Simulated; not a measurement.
Wanted: a high index at 1550 nm with the onset over 1.2 eV, as computed with an electronic-structure code, r2SCAN, independent particles, without spin-orbit coupling.

Q: Which candidate fits best?
A. NaF (Fm-3m)
B. BaZrO3 (Pm-3m)
C. Bi2Te3 (R-3m)
D. BeS (F-43m)
E. Ga2O3 (C2/m)

A: D. BeS: onset 6.23 eV, n(1550 nm) = 2.29, ε∞ 5.22; Ga2O3: onset 3.33 eV, n(1550 nm) = 1.92, ε∞ 3.68/3.77/3.74; Bi2Te3: onset 0.71 eV, n(1550 nm) = 6.88, ε∞ 34.69/32.86; NaF: onset 7.11 eV, n(1550 nm) = 1.35, ε∞ 1.82; BaZrO3: onset 4.03 eV, n(1550 nm) = 2.13, ε∞ 4.49. Onset means α over 10⁴ cm⁻¹ along the first axis, or the direct gap if that lies higher, at a semilocal gap, which is as a rule too small; an indirect gap lets a real crystal absorb weakly lower down.

Measured cost of this study's runs, whether or not they are used above, on shared hosts:

| run | level | formula | atoms | k-mesh | cutoff | dense mesh | hardware | wall time |
| --- | --- | --- | --- | --- | --- | --- | --- | --- |
| SCF and bands | PBE | Ga2O3 | 10 | 8×8×4 | 420 eV | – | 4 threads of Intel Xeon Platinum 8259CL at 2.50GHz (Skylake/Cascade Lake) | 8.5 s |
| SCF and optical response | r2SCAN | Ga2O3 | 10 | 8×8×4 | 500 eV | 8×8×4 | 4 threads of Intel Xeon Platinum 8259CL at 2.50GHz (Skylake/Cascade Lake) | 2.7 min |
| SCF and bands | PBE | BeS | 2 | 8×8×8 | 420 eV | – | 4 threads of Intel Xeon Platinum 8488C (Sapphire Rapids) | 6.5 s |
| SCF and optical response | r2SCAN | BeS | 2 | 8×8×8 | 500 eV | 10×10×10 | 4 threads of Intel Xeon Platinum 8488C (Sapphire Rapids) | 3.9 s |
| SCF and bands | PBE | Bi2Te3 | 5 | 6×6×6 | 420 eV | – | 4 threads of Arm Neoverse V1 | 9.8 s |
| SCF and optical response | r2SCAN | Bi2Te3 | 5 | 6×6×6 | 500 eV | 8×8×8 | 4 threads of Arm Neoverse V1 | 7.5 min |
| SCF and bands | PBE | NaF | 2 | 8×8×8 | 420 eV | – | 4 threads of Arm Neoverse V1 | 0.51 s |
| SCF and optical response | r2SCAN | NaF | 2 | 8×8×8 | 500 eV | 10×10×10 | 4 threads of Arm Neoverse V1 | 3.8 s |
| SCF and bands | PBE | BaZrO3 | 5 | 5×5×5 | 420 eV | – | 4 threads of AMD EPYC 9R45 (Zen 5) | 6.5 s |
| SCF and optical response | r2SCAN | BaZrO3 | 5 | 5×5×5 | 500 eV | 6×6×6 | 4 threads of AMD EPYC 9R45 (Zen 5) | 8.3 s |
